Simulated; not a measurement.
# InGaSe2 (model structure) sheet: optical absorption, part 2 of 2

Aim: how much light one layer of InGaSe2 (model structure) absorbs, and at which energies. The structure is a model built here, which may or may not match a known phase.

DFT, PBE, plane-wave PAW, default files, scalar-relativistic, independent-particle optical response without local fields.

So far: The structure; Relaxation.

## 3. Ground state and bands

First the ground state: is it a metal or has it a gap?

This step: DFT, PBE, plane-wave PAW, default files, scalar-relativistic, ground state.

The input, input.yaml:

```yaml
crystal:
  lattice:
    - [6.8274674406, -8.8e-09, 0.0]
    - [3.4137337229, 1.970920078, 0.0]
    - [0.0, 0.0, 33.7066174747]
  atoms:
    - { symbol: In, position: [0.6666666667, 0.0, 0.345866942] }
    - { symbol: Se, position: [0.0, 0.0, 0.2338222857] }
    - { symbol: Se, position: [0.0, 0.0, 0.3858317715] }
    - { symbol: Ga, position: [0.6666666667, 0.0, 0.2672161639] }
  periodic: [true, true, false]
kpoints:
  mp_grid: { grid: [13, 13, 1] }
  band_path:
    path:
      - [0.0, 0.0, 0.0]
      - [-0.5, -0.5, 0.0]
      - [0.0, -0.33333333, 0.0]
      - [0.0, 0.0, 0.0]
    npoints: 20
scf:
  occupations: { method: fermi_dirac, width: 0.05 }
  n_extra_bands: 8
hamiltonian:
  xc: pbe
  pseudopotentials: { kind: paw }
output:
  forces: true
  stress: true
  populations: true
  write_bands: true
  write_density: true
  write_potential: true
  elf: true
  volumetric_format: npy
```

The run is started by

```
$ dft run input.yaml --threads 4 --pin off --max-ram 8192MiB --backend cpu --events-out ev --progress --plain --runs-dir out
```

Numbers of over 12 decimals in the logs are rounded to 6 here.

What it wrote:

```text
Warning: the atoms were moved onto the symmetric positions of the space group found under crystal.symmetry.tolerance 1.0e-5 (fractional; no operation is sought that the atoms, as they stand in a round, miss by more than twice it, and no atom is moved by as much as it), and the run uses the moved positions. Before a round's move an operation carried an atom to 1.97e-10 Å from where it should land, the largest such dis [...]
[...]
Crystal: 4 atoms, lattice volume = 453.569 Å³
Basis set: ecut = 420 eV, 8981 PW (Γ), exchange–correlation on 96×54×480 points (8 copies of the dense FFT grid, shifted against one another)
Bands: 37, of which v1, the nominal top of the filled ones, is band 29 counted from 1 (28 counted from 0)
Symmetry: 6 space group operations
[...]
k-points: 21 of 169 (time reversal used)
[...]
SCF iter   1: F=—  HF=-20321.158821 eV  |F-HF|=—  |Δ(HF+E_count)|=         —  Δρ=1.21e-3  dr2=6.28e-2  ethr=1.77e-3  ⟨swp⟩=10.9  Hψ=4437  notcnv=0  defer=12
[...]
SCF iter   8: F=-20321.151418 eV  HF=-20321.151418 eV  |F-HF|=2.75e-8  |Δ(HF+E_count)|=   7.83e-7  Δρ=2.90e-6  dr2=5.81e-8  ethr=1.72e-10  ⟨swp⟩=24.8  Hψ=8130  notcnv=0
SCF 1 converged in 8 iterations: F = -20321.151418 eV  dr2 = 5.81e-8
  Residual-converged pass: ⟨swp⟩=1.0  Hψ=861  notcnv=0  max |occ|·‖R‖ = 7.1e-9 eV (tolerance 1.0e-8 eV)  dr2=5.81e-8  dr2_onsite=3.34e-8  max |Δocc| = 3.4e-16
[...]
NSCF: frozen V_eff on 61 k-points
WARN: The input density's exchange-correlation potential varies sharply where the density is thin. Do not read a vacuum level from v_tot or v_xc, or from such a field of the output density. On a cell that repeats whose density bears no net charge and no dipole along the vacuum's axis use v_es (v_loc + v_h of the components); under efield.dipole_correction with no amplitude use v_es + v_field, which holds any external [...]
SCF converged after 8 iterations
Free energy (F): -20321.151418 eV
[...]
Internal energy: -20321.151418 eV  (E = F + TS)
E sigma→0 (E₀):  -20321.151418 eV
Entropy (-TS):   -0.000000 eV (-0.000 meV/atom)
Fermi energy:    -5.122495 eV
[...]
--- Forces (eV/Å), atoms counted from 1 ---
  atom   1  In    -0.00000000    -0.00000000    -0.00725940
  atom   2  Se     0.00000000    -0.00000000     0.00107196
  atom   3  Se    -0.00000000    -0.00000000     0.00522720
  atom   4  Ga    -0.00000000     0.00000000     0.00100502
  max |Σ_I F_I| component: 4.48e-5 eV/Å
--- 2D stress c σ (N/m, compression-positive) ---
        0.020590       0.000000       0.000000
        0.000000       0.020590       0.000000
        0.000000       0.000000       0.000000
  P = ½ c Tr σ = 0.0206 N/m
--- Band table (eV; the first three rows and the last of 21) ---
  k-point 0: bands = [... 25 lower, -6.7398, -6.1143, -6.1143, -5.9907, -4.5072, -3.0106, -1.2364, -1.2364, ... 4 higher]
  k-point 1: bands = [... 25 lower, -6.9974, -6.9842, -6.3492, -5.8971, -3.6728, -2.2263, -1.8748, -0.9456, ... 4 higher]
  k-point 2: bands = [... 25 lower, -7.7447, -7.6523, -7.0601, -6.0190, -3.0548, -2.3503, -1.6241, -0.7477, ... 4 higher]
  k-point 20: bands = [... 25 lower, -7.7242, -7.5312, -6.8582, -6.2180, -3.6568, -3.0169, -1.3102, -0.8997, ... 4 higher]
  the weakly bound empty levels are not read free of the cell's end (no_gap_told)
--- Löwdin populations: 4 sites ---
  site symbol       q [e]
     0     In     12.7015
     1     Se     16.0552
     2     Se     16.1817
     3     Ga     12.9414
  spilling = 0.002072 (of n_electrons = 58.000000)
```

Elapsed: 13 s, on 4 threads of Intel Xeon Platinum 8559C (Emerald Rapids), shared host; peak memory 1.3 GiB; 52 s of CPU time.

Reading the cycles: dr2 is the Hartree energy of the density residual (eV), the measure of convergence; HF is the Harris–Foulkes estimate of the energy, which meets the free energy F at convergence.

Numbers from this step:

* free energy: -20321.1514 eV
* Fermi energy: -5.122 eV
* gap by band count: 1.390 eV
* electrons: 58
* symmetry operations: 6
* gap on the path: 1.389 eV
* least direct gap on the path: 1.484 eV

There is a gap, 1.39 eV on the path, so no carriers' term is needed. The cell is left with forces up to 0.01 eV/Å after its relaxation.

Electronic bands along the path, in eV, zero at the Fermi level; v1 is the highest filled band, c1 the lowest empty one:

| point | v4 | v3 | v2 | v1 | c1 | c2 | c3 | c4 |
| --- | --- | --- | --- | --- | --- | --- | --- | --- |
| Γ | -1.62 | -0.99 | -0.99 | -0.87 | 0.61 | 2.11 | 3.89 | 3.89 |
| halfway | -2.59 | -2.23 | -1.56 | -0.90 | 1.62 | 2.33 | 3.99 | 4.25 |
| M | -2.70 | -2.37 | -2.02 | -1.85 | 1.19 | 1.72 | 3.33 | 3.89 |
| halfway | -3.13 | -2.77 | -2.17 | -1.86 | 1.85 | 2.11 | 3.61 | 4.06 |
| K | -3.63 | -2.65 | -2.09 | -2.04 | 1.82 | 2.30 | 3.51 | 4.47 |
| halfway | -2.78 | -2.53 | -2.09 | -0.95 | 2.10 | 2.74 | 3.49 | 4.39 |
| Γ | -1.62 | -0.99 | -0.99 | -0.87 | 0.61 | 2.11 | 3.89 | 3.89 |

ELF in the ca plane at fractional y = 0.000, with atoms of In and Se and Ga within 0.2 Å of it. It is the smooth field of the valence electrons, not physical close to the nuclei.

Ten even steps from '0' (0.00) to '9' (0.88), each cell a mean:
```
00000000000001368998447863000136774489985210
00000000000001257999888852101135788899874200
00000000000000124688888643333223478888642000
00000000000000001245654323564222235554210000
00000000000000000001222112473210122210000000
00000000000000000001221111463100022100000000
00000000000000000001221002463200022100000000
00000000000000000000122223574322221100000000
00000000000000000000122223554322211000000000
00000000000000000000011112222221111000000000
00000000000000000000000000000000000000000000
00000000000000000000000000000000000000000000
00000000000000000000000000000000000000000000
00000000000000000112222100000001223322100000
00000000000000013566666420000013467776531000
00000000000000246898888741000025788898863100
00000000000001368999668762000136776699975210
00000000000001469997227863000136762379985310
```
Atoms in or near the plane, at fractional coordinates: In at (0.35, 0.67), Se at (0.23, 0.00), Se at (0.39, 0.00), Ga at (0.27, 0.67).

Electrostatic potential energy in the ca plane at fractional y = 0.000, with atoms of In and Se and Ga within 0.2 Å of it. With pseudopotentials it is smooth inside the atoms' cores, unlike the true potential.

Values in eV, 10 rows by 16 columns, each cell a mean:
```
  0   0   0   0  -5 -20 -18  -2  -2  -4 -20 -18  -2   0   0   0
  0   0   0   0  -1  -9 -11  -6  -4 -12 -11  -7  -1   0   0   0
  0   0   0   0  -1  -4 -24 -21 -13 -28 -17  -2   0   0   0   0
  0   0   0   0  -1  -5 -26 -24 -15 -28 -19  -2   0   0   0   0
  0   0   0   0  -1  -3 -14 -12  -7 -20  -9  -1   0   0   0   0
  0   0   0   0  -1  -2  -3  -3  -3  -4  -3  -1   0   0   0   0
  0   0   0   0   0  -1  -2  -2  -2  -2  -1  -1   0   0   0   0
  0   0   0   0  -1  -2  -2  -2  -2  -2  -2  -1   0   0   0   0
  0   0   0   0  -2 -15 -10  -2  -2  -3 -13 -11  -1   0   0   0
  0   0   0   0  -6 -18 -18  -2  -1  -4 -19 -18  -2   0   0   0
```
Atoms in or near the plane, at fractional coordinates: In at (0.35, 0.67), Se at (0.23, 0.00), Se at (0.39, 0.00), Ga at (0.27, 0.67).

## 4. Spectrum

The spectrum is a sum over vertical transitions between filled and empty bands at the fixed density, so many empty bands are needed.

This step: DFT, PBE, plane-wave PAW, default files, scalar-relativistic, independent-particle optical response without local fields.

input.yaml, the sections that differ from step 3:

```yaml
kpoints:
  mp_grid: { grid: [13, 13, 1] }
scf:
  occupations: { method: fixed }
output:
  optics:
    e_range: [0, 12]
    de: 0.05
    sigma: 0.1
    nscf_kmesh: { grid: [24, 24, 1] }
    bands: { spectra_wanted_up_to: 12 }
# crystal, hamiltonian: as in step 3
```

What it wrote:

```text
[...]
Crystal: 4 atoms, lattice volume = 453.569 Å³
Basis set: ecut = 420 eV, 8981 PW (Γ)
Bands: 35, of which v1, the nominal top of the filled ones, is band 29 counted from 1 (28 counted from 0)
Symmetry: 6 space group operations
[...]
k-points: 21 of 169 (time reversal used)
[...]
SCF iter   1: F=—  HF=-20321.159749 eV  |F-HF|=—  |Δ(HF+E_count)|=         —  Δρ=1.15e-3  dr2=5.99e-2  ethr=1.77e-3  ⟨swp⟩=6.8  Hψ=2951  notcnv=0  defer=84
[...]
SCF iter  14: F=-20321.151433 eV  HF=-20321.151433 eV  |F-HF|=5.46e-11  |Δ(HF+E_count)|=  1.06e-10  Δρ=7.55e-9  dr2=9.10e-13  ethr=1.00e-12  ⟨swp⟩=19.3  Hψ=3717  notcnv=0
SCF 1 converged in 14 iterations: F = -20321.151433 eV  dr2 = 9.10e-13
[...]
output.optics: what the bands over the 82 summed would add to eps1, eps2 and the energy-loss function is held between a lower and an upper bound (7 Lanczos steps). eps1, eps2 and their loss function (loss_summed_bands) are given on every row as the summed bands alone make them. Along an axis, on a row where the two bounds hold the loss function to about 1 % of the greater of itself and 0.5 % of |1/eps|, its cell (loss_completed) is given, with the completed eps1 and eps2 that it is formed of (a cell that is left empty reads nan in the table and null in the record). The two bounds hold it so along every axis on all 241 rows up to 12.000 eV. [rest of the remark cut]
SCF converged after 14 iterations
Free energy (F): -20321.151433 eV
[...]
Internal energy: -20321.151433 eV  (E = F + TS)
E sigma→0 (E₀):  -20321.151433 eV
Fermi energy:    -5.896994 eV
[...]
--- Band table (eV; the first three rows and the last of 21) ---
  k-point 0: bands = [... 25 lower, -6.7398, -6.1141, -6.1141, -5.9906, -4.5072, -3.0105, -1.2364 (-1.2364°), -1.2364 (-1.2364°), ... 2 higher]
  k-point 1: bands = [... 25 lower, -6.9974, -6.9841, -6.3490, -5.8970, -3.6728, -2.2262, -1.8747, -0.9455 (-0.9455°), ... 2 higher]
  k-point 2: bands = [... 25 lower, -7.7447, -7.6522, -7.0600, -6.0189, -3.0548, -2.3502, -1.6240, -0.7476 (-0.7476°), ... 2 higher]
  k-point 20: bands = [... 25 lower, -7.7241, -7.5312, -6.8580, -6.2180, -3.6568, -3.0168, -1.3101, -0.8996, ... 2 higher]
  ° read free of the cell's end (the report's vacuum.weakly_bound_levels)
```

It took 2.2 min on 4 threads; peak memory 2.9 GiB.

Numbers from this step:

| Property | Result |
| --- | --- |
| static polarisability along x | 5.141 Å |
| onset (0.5 % absorbance, or the direct gap if higher) | 1.642 eV |
| strongest absorbance peak | 3.914 eV |
| peak absorbance | 33.44 % |
| least direct gap on the mesh | 1.483 eV |
| bands summed | 82 |
| spectra valid up to | 17.97 eV |
| program's estimate of the k-sum error in Im epsilon | 0.05 % |
| electrons in the f-sum | 20.42 |

Table of absorbance of the free sheet, E ∥ x or y by photon energy; read off at these points:

photon energy (eV), absorbance of the free sheet, E ∥ x or y (%) and a bar from the least value:
```
     1.00        0.0 
     1.50        0.0 
     2.00        0.7 #
     2.50        3.5 ###
     3.00        4.3 ####
     3.50       10.8 ##########
     3.90       33.4 ##############################
     4.00       30.2 ###########################
     4.50       18.6 #################
     5.00       15.2 ##############
     5.50       13.6 ############
     6.00       20.9 ###################
     6.50       16.8 ###############
     7.00       12.6 ###########
     7.50        9.1 ########
     8.00        9.0 ########
     8.50        6.0 #####
     9.00        7.6 #######
     9.50        6.2 ######
    10.00        6.5 ######
    10.50        5.2 #####
    11.00        4.5 ####
    11.50        4.0 ####
    12.00        3.1 ###
```

Table of Im polarisability per area, E ∥ x or y by photon energy; read off at these points:

| photon energy (eV) | Im polarisability per area, E ∥ x or y (Å) |
| --- | --- |
| 1.250 | 0 |
| 1.500 | 0.0504 |
| 1.750 | 0.640 |
| 2.000 | 0.528 |
| 2.250 | 1.33 |
| 2.500 | 2.32 |
| 2.750 | 2.47 |
| 3.000 | 2.35 |
| 3.250 | 4.95 |
| 3.500 | 5.52 |
| 3.750 | 13.2 |
| 3.900 | 21.7 |
| 4.000 | 17.9 |
| 4.250 | 9.21 |
| 4.500 | 8.10 |
| 4.750 | 6.80 |
| 5.000 | 5.67 |
| 5.250 | 5.76 |
| 5.500 | 4.54 |
| 5.750 | 4.92 |
| 6.000 | 7.04 |
| 6.250 | 5.45 |
| 6.500 | 4.92 |
| 6.750 | 4.70 |
| 7.000 | 3.27 |
| 7.250 | 2.66 |
| 7.500 | 2.10 |
| 7.750 | 1.98 |
| 8.000 | 1.96 |
| 8.250 | 1.44 |
| 8.500 | 1.18 |
| 8.750 | 1.50 |
| 9.000 | 1.44 |
| 9.250 | 1.44 |
| 9.500 | 1.10 |
| 9.750 | 1.32 |
| 10.000 | 1.09 |
| 10.250 | 0.817 |
| 10.500 | 0.816 |
| 10.750 | 0.702 |
| 11.000 | 0.669 |
| 11.250 | 0.624 |
| 11.500 | 0.571 |
| 11.750 | 0.491 |
| 12.000 | 0.413 |

The Re polarisability per area, E ∥ x or y by photon energy:

| photon energy (eV) | Re polarisability per area, E ∥ x or y (Å) |
| --- | --- |
| 0.0 | 5.14 |
| 0.5 | 5.22 |
| 1.0 | 5.51 |
| 1.5 | 6.29 |
| 2.0 | 6.82 |
| 2.5 | 7.93 |
| 3.0 | 8.74 |
| 3.5 | 10.7 |
| 4.0 | -2.01 |
| 4.5 | -1.55 |
| 5.0 | -1.23 |
| 5.5 | -1.56 |
| 6.0 | -1.09 |
| 6.5 | -2.34 |
| 7.0 | -3.44 |
| 7.5 | -2.70 |
| 8.0 | -2.25 |
| 8.5 | -1.77 |
| 9.0 | -1.44 |
| 9.5 | -1.55 |
| 10.0 | -1.72 |
| 10.5 | -1.44 |
| 11.0 | -1.28 |
| 11.5 | -1.21 |
| 12.0 | -1.08 |

## 5. Static response with local fields

Perturbation theory gives the static response with local fields and the functional's kernel, and it needs no empty bands.

This step: DFT, PBE, plane-wave PAW, default files, scalar-relativistic, static field response by perturbation theory with local fields.

input.yaml: that of step 4 with these lines changed.

```diff
@@ -18,8 +18,2 @@
   pseudopotentials: { kind: paw }
-output:
-  optics:
-    e_range: [0, 12]
-    de: 0.05
-    sigma: 0.1
-    nscf_kmesh: { grid: [24, 24, 1] }
-    bands: { spectra_wanted_up_to: 12 }
+dielectric: {}
```

What it wrote:

```text
[...]
Crystal: 4 atoms, lattice volume = 453.569 Å³
Basis set: ecut = 420 eV, 8981 PW (Γ), exchange–correlation on 96×96×480 points (8 copies of the dense FFT grid, shifted against one another)
Bands: 35, of which v1, the nominal top of the filled ones, is band 29 counted from 1 (28 counted from 0)
Symmetry: 6 space group operations
k-points: 49 of 169 (irreducible under 2 space group operations, time reversal used)
[...]
SCF iter   1: F=—  HF=-20321.159981 eV  |F-HF|=—  |Δ(HF+E_count)|=         —  Δρ=1.15e-3  dr2=5.99e-2  ethr=1.77e-3  ⟨swp⟩=6.8  Hψ=6830  notcnv=0  defer=195
[...]
SCF iter  13: F=-20321.151418 eV  HF=-20321.151418 eV  |F-HF|=1.46e-10  |Δ(HF+E_count)|=  2.62e-10  Δρ=3.17e-8  dr2=2.67e-11  ethr=1.00e-12  ⟨swp⟩=1.5  Hψ=3859  notcnv=0
SCF 1 converged in 13 iterations: F = -20321.151418 eV  dr2 = 2.67e-11
[...]
DFPT response loops at Γ: preconditioner auto → none (the input reference at scf.mixing.eps_inf says where Resta's filter doesn't serve); β = 0.50; Broyden in place of MSR1
── the response to a field inside a basis, on 14×14×1 k-points: an SCF that follows is theirs, and a resumed run solves both again ──
Bands: 30, of which v1, the nominal top of the filled ones, is band 29 counted from 1 (28 counted from 0)
k-points: 56 of 196 (irreducible under 2 space group operations, time reversal used)
[...]
Eigensolver: Dense (56 Hₖ)
SCF iter   1: F=—  HF=-20321.122342 eV  |F-HF|=—  |Δ(HF+E_count)|=         —  Δρ=9.03e-5  dr2=1.37e-5  ethr=1.00e-1
[...]
SCF iter   3: F=-20321.122354 eV  HF=-20321.122354 eV  |F-HF|=7.80e-8  |Δ(HF+E_count)|=   3.39e-6  Δρ=3.37e-6  dr2=5.77e-8  ethr=6.60e-9
SCF 1 converged in 3 iterations: F = -20321.122354 eV  dr2 = 5.77e-8
[...]
SCF converged after 13 iterations
Free energy (F): -20321.151418 eV
[...]
Internal energy: -20321.151418 eV  (E = F + TS)
E sigma→0 (E₀):  -20321.151418 eV
Fermi energy:    -5.897060 eV
[...]
--- Band table (eV; the first three rows and the last of 49) ---
  k-point 0: bands = [... 25 lower, -6.7398, -6.1142, -6.1142, -5.9907, -4.5072, -3.0106, -1.2364 (-1.2364°), -1.2364 (-1.2364°), ... 2 higher]
  k-point 1: bands = [... 25 lower, -6.9974, -6.9841, -6.3491, -5.8971, -3.6729, -2.2263, -1.8748, -0.9456 (-0.9456°), ... 2 higher]
  k-point 2: bands = [... 25 lower, -7.7448, -7.6522, -7.0600, -6.0190, -3.0549, -2.3503, -1.6241, -0.7477 (-0.7477°), ... 2 higher]
  k-point 48: bands = [... 25 lower, -7.7136, -7.5983, -6.9262, -6.0737, -3.3464, -2.7001, -1.2066, -0.9350 (-0.9350°), ... 2 higher]
  ° read free of the cell's end (the report's vacuum.weakly_bound_levels)
--- Dielectric response (ions clamped): 3 representative field directions + reference, inside a basis on a mesh of 196 k-points (Σ response iterations 21) ---
  ε∞ (high-frequency dielectric tensor):
        2.765869    -0.000000    -0.000000
       -0.000000     2.765869     0.000000
       -0.000000     0.000000     1.209758
  α∞ (the layer's polarisability for a field applied outside it; Å, Gaussian; ε∞ is over the cell's 33.707 Å):
        4.736568    -0.000000    -0.000000
       -0.000000     4.736568     0.000000
       -0.000000     0.000000     0.562631
  Born effective charges Z* (e; rows j = field, columns β = displacement):
    site 0:
         2.39770   -0.00000   -0.00000
        -0.00000    2.39770    0.00000
        -0.00000    0.00000    0.16665
    site 1:
        -2.42278    0.00000    0.00000
         0.00000   -2.42278   -0.00000
         0.00000   -0.00000   -0.14663
    site 2:
        -2.33355    0.00000    0.00000
         0.00000   -2.33355   -0.00000
         0.00000   -0.00000   -0.16526
    site 3:
         2.35862   -0.00000   -0.00000
        -0.00000    2.35862    0.00000
        -0.00000    0.00000    0.14524
  Z* charge neutrality: 5.081e-3 e pre-enforcement
  solved inside a basis spanned on kpoints, on 14×14×1 k-points, its susceptibility summed on 14×18×1: ε∞ is read to err by 1.0e-2, Z* by 1.9e-2 e (field_mesh: kpoints solves on kpoints); Z* is corrected for what the basis lacks
```

Wall time 2.7 min (4 threads); peak memory 4 GiB.

Numbers from this step:

* static polarisability along x: 4.737 Å

Polarisability per area with local fields (Å):

```
4.74 0.00 0.00
0.00 4.74 0.00
0.00 0.00 0.56
```

Diagonal elements. Born, by row:

| atom | Z*xx (e) | Z*yy (e) | Z*zz (e) |
| --- | --- | --- | --- |
| In1 | 2.398 | 2.398 | 0.167 |
| Se2 | -2.423 | -2.423 | -0.147 |
| Se3 | -2.334 | -2.334 | -0.165 |
| Ga4 | 2.359 | 2.359 | 0.145 |

The principal values of the polarisability per area with local fields are 0.56, 4.74 and 4.74 Å.

## 6. Outcome

```
gap on the path                                                   : 1.39 eV
least direct gap on the path                                      : 1.48 eV
static polarisability along x                                     : 5.14 Å
onset (0.5 % absorbance, or the direct gap if higher)             : 1.64 eV
strongest absorbance peak                                         : 3.91 eV
peak absorbance                                                   : 33.4 %
static polarisability along x (static response with local fields) : 4.74 Å
```

At this level (PBE, independent particles) the InGaSe2 sheet has a static in-plane polarisability of 5.14 Å (4.74 Å with local fields) and absorbs 1.9 % of green light at normal incidence. The gap is indirect (1.39 eV), so absorption without phonons can begin only at the direct gap of 1.48 eV. In the base run the highest peak of the absorbance is 33.4 % of normally incident light, at 3.91 eV (E ∥ x, up to 12 eV). With local fields and the functional's kernel the static response is 4.74 against 5.14 for independent particles (-8 %). In the base spectrum excitons and phonon-assisted transitions are missing, and so are local fields; PBE gaps are as a rule too small, which pulls the onset down and the polarisability up. In the base run ε includes the program's bounded estimate of what the bands above those summed add. Spin-orbit coupling is left out although heavy atoms are present. In the base run the cell is 33.7 Å high, and the in-plane polarisability is (ε − 1) times that height over 4π; a run in another cell uses its own height. Besides steps told in other documents, this task had 2 steps that the program refused or didn't finish; those not told in a step above aren't shown.

[Logs are printed without paths, hosts, clocks, repeated set-up lines and the standing remarks that a program may print on its own settings, such as how far it seeks lower states.]

[Hosts, paths, dates, database ids (printed as entryN), source tags and the programs' standing remarks are cut or masked in the printed files.]
